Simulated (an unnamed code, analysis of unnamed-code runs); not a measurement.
# Li vacancy with H in LiTaO3: local vibrational mode against experiment, part 2 of 2

How near does this set-up come to the measured local vibrational mode? Subject: Li vacancy with H in LiTaO3. Set-up: PBE, 80-site cell, PBE lattice, 420 eV, k: the single point 1/4 1/4 1/4, anharmonic cut along the mode. The model is a cell of 80 host atoms with 1 Li taken out and 1 H put in. The frequencies come from force constants among the defect atom and its neighbours, with the masses of the isotopes named.

unnamed code; PBE, 80-site cell, PBE lattice, 420 eV, k: the single point 1/4 1/4 1/4, anharmonic cut along the mode.

So far. Step 2 (Relaxation, charge 0): Neighbours of the added atoms: H80: O37 0.98, O56 2.57, Ta13 2.63 Å.

**3. Local vibrational modes**

A local mode lives on the defect and the atoms next to it, so only the sites listed in the input are displaced, which costs far fewer SCF runs than the whole cell would.

This step: plane-wave PAW DFT, PBE; finite-displacement force constants among the atoms nearest to a defect, the others at rest.

modes/input.yaml reads:

```yaml
crystal:
  lattice:
    - [5.19154989, 2.99734269, 9.28150887]
    - [-5.19154989, 2.99734269, 9.28150887]
    - [0.0, -5.99468548, 9.28150883]
  atoms:
    - { symbol: Li, position: [0.351825362, 0.355261089, 0.37006156] }
    - { symbol: Li, position: [0.11334534, 0.106631909, 0.104229379] }
    - { symbol: Ta, position: [0.499678472, 0.500178576, 0.500720966] }
[... 30 atom lines left out ...]
    - { symbol: Ta, position: [0.244785278, 0.753715953, 0.744987419] }
[... 2 atom lines left out ...]
    - { symbol: O, position: [0.449564172, 0.636586815, 0.811594285] }
[... 1 atom line left out ...]
    - { symbol: O, position: [0.379416836, 0.693108989, 0.567512941] }
[... 14 atom lines left out ...]
    - { symbol: Ta, position: [0.746251423, 0.253842245, 0.747391675] }
[... 1 atom line left out ...]
    - { symbol: O, position: [0.824274433, 0.432461089, 0.641677119] }
[... 3 atom lines left out ...]
    - { symbol: O, position: [0.565245286, 0.382515117, 0.692699913] }
[... 3 atom lines left out ...]
    - { symbol: Ta, position: [0.746664712, 0.746160709, 0.255167276] }
    - { symbol: O, position: [0.639039265, 0.826616553, 0.432305096] }
[... 1 atom line left out ...]
    - { symbol: O, position: [0.939308381, 0.636129991, 0.319654655] }
    - { symbol: O, position: [0.691421146, 0.565766873, 0.381855569] }
[... 11 atom lines left out ...]
    - { symbol: H, position: [0.54406048, 0.627527084, 0.718603509] }
basis:
  ecutwfc: 420
  xc_grid: 2
hamiltonian:
  xc: pbe
kpoints:
  mp_grid: { grid: [1, 1, 1], shift: [0.25, 0.25, 0.25] }
scf:
  occupations: { method: fermi_dirac, width: 0.01 }
  max_iter: 120
output: {}
checkpoint:
  read: "../relax.run"
phonons:
  supercell: [1, 1, 1]
  displaced_sites: [12, 36, 55, 64, 79]
```

Started as:

```
$ dft run input.yaml --threads 2 --pin off --max-ram 4710MiB --backend cpu --events-out ev --progress --plain --runs-dir out
```

Numbers of over 12 decimals in the logs are rounded to 6 here.

What it wrote:

```text
[...]
Crystal: 80 atoms, lattice volume = 866.569 Å³
Basis set: ecut = 420 eV, 16993 PW (Γ), exchange–correlation on 150×150×150 points (8 copies of the dense FFT grid, shifted against one another)
Bands: 351, of which v1, the nominal top of the filled ones, is band 271 counted from 1 (270 counted from 0)
Symmetry: 1 space group operations
k-points: 1
[...]
iter 1 solved again at ethr=4.88e-12 eV; its pass at ethr=3.10e-3 eV (dr2=2.64e-8 eV) is discarded
[...]
SCF iter   5: F=-189334.917695 eV  HF=-189334.917695 eV  |F-HF|=8.73e-11  |Δ(HF+E_count)|=  2.91e-11  Δρ=6.01e-8  dr2=2.43e-11  ethr=1.00e-12  ⟨swp⟩=4.0  Hψ=1071  notcnv=0
SCF 1 converged in 5 iterations: F = -189334.917695 eV  dr2 = 2.43e-11
[...]
SCF 2 converged in 9 iterations: F = -189334.917623 eV  dr2 = 3.65e-12
[...]
symmetry images taken by strict's conditions (phonons.symmetry_images: auto; settled by no image being taken that strict refuses)
  force constants formed among 5 of 80 sites (Ta 12, O 36, O 55, O 64, H 79); the other 75 at rest. The modes move the named sites alone.
  the frequencies, the zero-point energy and the sums are of the block with the acoustic sum rule laid on its rows. Row sums over every site: 1.4e-4 eV/Å² at the most
  transpose residual: 4.4e-4 eV/Å²
  largest component of a force at the reference: 3.7e-3 eV/Å on a named site, 3.2e-3 eV/Å on a site at rest
  frequencies among the named sites at Γ of the cell (cm⁻¹): 189.29 208.18 219.35 244.22 294.81 299.92 339.32 357.06 361.59 490.73 503.27 698.47 702.79 950.82 3590.69
  unstable modes among the named sites: 0
  frequencies as built, with no sum rule (cm⁻¹): 189.29 208.18 219.35 244.22 294.81 299.92 339.32 357.06 361.59 490.72 503.25 698.47 702.78 950.79 3590.69
  zero-point energy: 0.585856 eV/cell   skipped modes (ω ≤ 0): 0
  not written: the harmonic force-constant file, the file of eigenvectors (these modes' are written with the force constants), the density of states and the dispersion, which are of every site
[key lines of the parts left out:]
SCF converged after 5 iterations
Free energy (F): -189334.917695 eV
Fermi energy:    9.278783 eV
```

Wall time 30 min (2 threads of Arm Neoverse N1, shared host); peak memory 1.9 GiB.

Reading the cycles: dr2 is the Hartree energy of the density residual (eV), the measure of convergence; HF is the Harris–Foulkes estimate of the energy, which meets the free energy F at convergence.

Numbers from this step:

```
free energy : -189334.9177 eV
```

The modes with the largest weight on the probed atoms (the light atom of a pair), for the masses of each isotope. Modes of the displaced atoms (local only where they lie over the host's phonons):

```
isotopes  mode (cm⁻¹)  share of the defect atoms
       H         3591                      0.942
       H        950.9                      0.923
       H        503.3                       0.85
       D         2613                      0.889
       D        710.7                      0.569
       D        389.6                      0.561
```

**4. Point 1 along the mode**

A light atom samples the curved part of its well, so the energy is mapped along the mode and the one-dimensional Schrödinger equation solved on it.

This step: plane-wave PAW DFT, PBE; single point of a defect supercell.

cut0/input.yaml reads:

```yaml
crystal:
  lattice:
    - [5.19154989, 2.99734269, 9.28150887]
    - [-5.19154989, 2.99734269, 9.28150887]
    - [0.0, -5.99468548, 9.28150883]
  atoms:
    - { symbol: Li, position: [0.351825362, 0.355261089, 0.37006156] }
    - { symbol: Li, position: [0.11334534, 0.106631909, 0.104229379] }
    - { symbol: Ta, position: [0.499678472, 0.500178576, 0.500720966] }
[... 30 atom lines left out ...]
    - { symbol: Ta, position: [0.244785278, 0.753715953, 0.744987419] }
[... 2 atom lines left out ...]
    - { symbol: O, position: [0.451250526, 0.636431796, 0.809931437] }
[... 1 atom line left out ...]
    - { symbol: O, position: [0.379416836, 0.693108989, 0.567512941] }
[... 14 atom lines left out ...]
    - { symbol: Ta, position: [0.746251423, 0.253842245, 0.747391675] }
[... 1 atom line left out ...]
    - { symbol: O, position: [0.824253431, 0.432477, 0.641680528] }
[... 3 atom lines left out ...]
    - { symbol: O, position: [0.565245286, 0.382515117, 0.692699913] }
[... 3 atom lines left out ...]
    - { symbol: Ta, position: [0.746664712, 0.746160709, 0.255167276] }
    - { symbol: O, position: [0.639044316, 0.826597817, 0.432315868] }
[... 1 atom line left out ...]
    - { symbol: O, position: [0.939308381, 0.636129991, 0.319654655] }
    - { symbol: O, position: [0.691421146, 0.565766873, 0.381855569] }
[... 11 atom lines left out ...]
    - { symbol: H, position: [0.516937514, 0.629982365, 0.745402564] }
basis:
  ecutwfc: 420
  xc_grid: 2
hamiltonian:
  xc: pbe
kpoints:
  mp_grid: { grid: [1, 1, 1], shift: [0.25, 0.25, 0.25] }
scf:
  occupations: { method: fermi_dirac, width: 0.01 }
  max_iter: 120
output:
  forces: true
checkpoint:
  read: "../relax.run"
```

What it wrote:

```text
[...]
Warning: checkpoint.read: the run can stay near the saved state's solution: 5 site(s) moved relative to the saved geometry (max |Δs| = 2.712e-2 fractional); [...]
[...]
Crystal: 80 atoms, lattice volume = 866.569 Å³
Basis set: ecut = 420 eV, 16993 PW (Γ), exchange–correlation on 150×150×150 points (8 copies of the dense FFT grid, shifted against one another)
Bands: 351, of which v1, the nominal top of the filled ones, is band 271 counted from 1 (270 counted from 0)
Symmetry: 1 space group operations
[...]
k-points: 1
[...]
SCF iter   4: F=—  HF=-189330.426321 eV  |F-HF|=—  |Δ(HF+E_count)|=   4.10e-3  Δρ=3.76e-4  dr2=1.02e-3  ethr=3.37e-6  ⟨swp⟩=3.0  Hψ=471  notcnv=0  defer=24
automatic band count: iteration 4 solves 314 bands in place of 351: the levels show a gap, and the empty bands left out lie too high to hold charge; the band table lists the bands solved (type scf.n_extra_bands for more)
[...]
Internal energy: -189330.426642 eV  (E = F + TS)
E sigma→0 (E₀):  -189330.426642 eV
Fermi energy:    9.271082 eV
[...]
--- Forces (eV/Å), atoms counted from 1 ---
  atom   1  Li    -0.00018787    -0.00837304     0.00072566
  atom   2  Li     0.00053085     0.00040404     0.00014103
  [... 31 atoms left out ...]
  atom  34  Ta    -0.15992847    -0.01834353    -0.08532804
  [... 1 atom left out ...]
  atom  36  O      0.02090390    -0.05686433    -0.02069767
  atom  37  O    -24.50314151   -37.04620339     3.19082885
  [... 1 atom left out ...]
  atom  39  O     -0.01958380    -0.04437301     0.05025978
  [... 15 atoms left out ...]
  atom  55  O     -0.08024971    -0.00623986     0.02753759
  atom  56  O      0.10357817     0.02296368     0.00946122
  [... 3 atoms left out ...]
  atom  60  O     -0.00431073    -0.01623480    -0.00873936
  [... 4 atoms left out ...]
  atom  65  O     -0.06703719     0.06091649     0.01510998
  [... 2 atoms left out ...]
  atom  68  O     -0.00334025     0.00546718    -0.02237642
  [... 11 atoms left out ...]
  atom  80  H     24.58050955    37.17885246    -3.20318584
  max |Σ_I F_I| component: 5.99e-5 eV/Å
[key lines of the parts left out:]
SCF converged after 10 iterations
Free energy (F): -189330.426642 eV
```

It took 73 s on 2 threads; peak memory 1.8 GiB.

Read from the output:

```
free energy : -189330.4266 eV
```

The other runs of this kind differ in structure, charge or spin alone:

```
                   run    outcome  energy less the first (eV)  moment (μB)  time
point 1 along the mode  converged                      0.0000         0.00  73 s
point 2 along the mode  converged                     -2.6000         0.00  66 s
point 3 along the mode  converged                     -3.7666         0.00  60 s
point 4 along the mode  converged                     -4.3414         0.00  62 s
point 5 along the mode  converged                     -4.3854         0.00  62 s
point 6 along the mode  converged                     -4.1318         0.00  61 s
point 7 along the mode  converged                     -3.8240         0.00  59 s
point 8 along the mode  converged                     -3.4367         0.00  61 s
point 9 along the mode  converged                     -3.0446         0.00  67 s
```

**5. Anharmonic fundamental**

Analysis of the runs above: one-dimensional Schroedinger equation on a polynomial through PBE energies along the local mode.

It gives:

- stretch: 3420 cm⁻¹
- stretch harmonic: 3591 cm⁻¹

Table of energy by normal coordinate:

```
normal coordinate (amu½ Å)  energy (eV)
                    -0.291         4.49
                    -0.213         1.89
                    -0.145        0.724
                    -0.073        0.150
                     0.000            0
                     0.073        0.106
                     0.145        0.359
                     0.213        0.667
                     0.291         1.05
                     0.368         1.45
```

**6. What came out**

| Quantity | Value |
| --- | --- |
| distance from the defect atom to its nearest neighbour | 0.978 Å |
| O-H stretch, 1H | 3420 cm⁻¹ |
| time of the whole chain | 52 min on 2 threads |

**Reading.** O-H stretch, 1H: computed 3420 cm⁻¹, measured 3475 cm⁻¹; 55 cm⁻¹ (2 %) below the measurement. The anharmonic cut moves the O-H stretch, 1H from 3591 to 3420 cm⁻¹; a straight cut leaves out the coupling to the other modes. Only the named neighbours move, so modes near the host's band are approximate.

[Logs are printed without paths, hosts, clocks, repeated set-up lines and the standing remarks that a program may print on its own settings, such as how far it seeks lower states.]

[Hosts, paths, dates, database ids (printed as entryN), source tags and the programs' standing remarks are cut or masked in the printed files.]

[For some hosts the program warned that the k-mesh of the response run may be too coarse for force constants and the static dielectric constant; such warnings are not shown here.]
